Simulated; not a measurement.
P2Ru (Pnnm): spin-orbit coupling beyond the local functionals. Symmetry: Pnnm, No. 58, orthorhombic system. The conventional cell has a = 5.117 Å, b = 5.891 Å, c = 2.871 Å, α = 90.00°, β = 90.00°, γ = 90.00°. Nearest to P lie 1 P at 2.23 Å and 3 Ru at 2.35 to 2.37 Å. Ru has 6 P at 2.35 to 2.37 Å nearest. Farther neighbours are not listed. The calculation used DFT, HSE06 with spin-orbit coupling, plane waves, PAW; PAW set soft_1 (and 1 further level or step), with cutoff 420 eV, 2×2×4 k-mesh, smearing width 0.02 eV, PAW set soft 1 in one of its runs. The HSE06 is 1.10 eV. The HSE06+SOC is 1.09 eV. It took 2 runs, 77 s in all on 1 × NVIDIA H100 80GB HBM3 (shared by 6 runs) with 2 threads of AMD EPYC 7R13 (Zen 3), shared host (the runs of this entry). Spin-orbit coupling changes the gap by −0.01 eV and the least direct gap by −0.02 eV. The runs have no spin polarisation. For a closed low-spin shell that is the natural state; where a d or f shell is open it is a constraint, and the gap is then not the crystal's own. The cell and positions come from the Crystallography Open Database and are kept as given unless a step says otherwise.

```xyz
6
Lattice="5.1169 0.0000 0.0000 0.0000 5.8915 0.0000 0.0000 0.0000 2.8709" Properties=species:S:1:pos:R:3 pbc="T T T"
P     0.8274    2.1958    0.0000
P     4.2895    3.6957    0.0000
P     3.3859    0.7500    1.4354
P     1.7310    5.1415    1.4354
Ru    0.0000    0.0000    0.0000
Ru    2.5585    2.9457    1.4354
```

[Paths, hosts, dates, memory and timing lines, banners, echoed tables and standing remarks are left out of the program output.]

[Logs are printed without paths, hosts, clocks, repeated set-up lines and the standing remarks that a program may print on its own settings, such as how far it seeks lower states.]

[Runs of the session that timed out or met a known fault of the program may be left out.]

[Cells called generated may have been cut or substituted from an entry of the Crystallography Open Database or the Materials Project.]

[Hosts, paths, dates, database ids (printed as entryN), source tags and the programs' standing remarks are cut or masked in the printed files.]
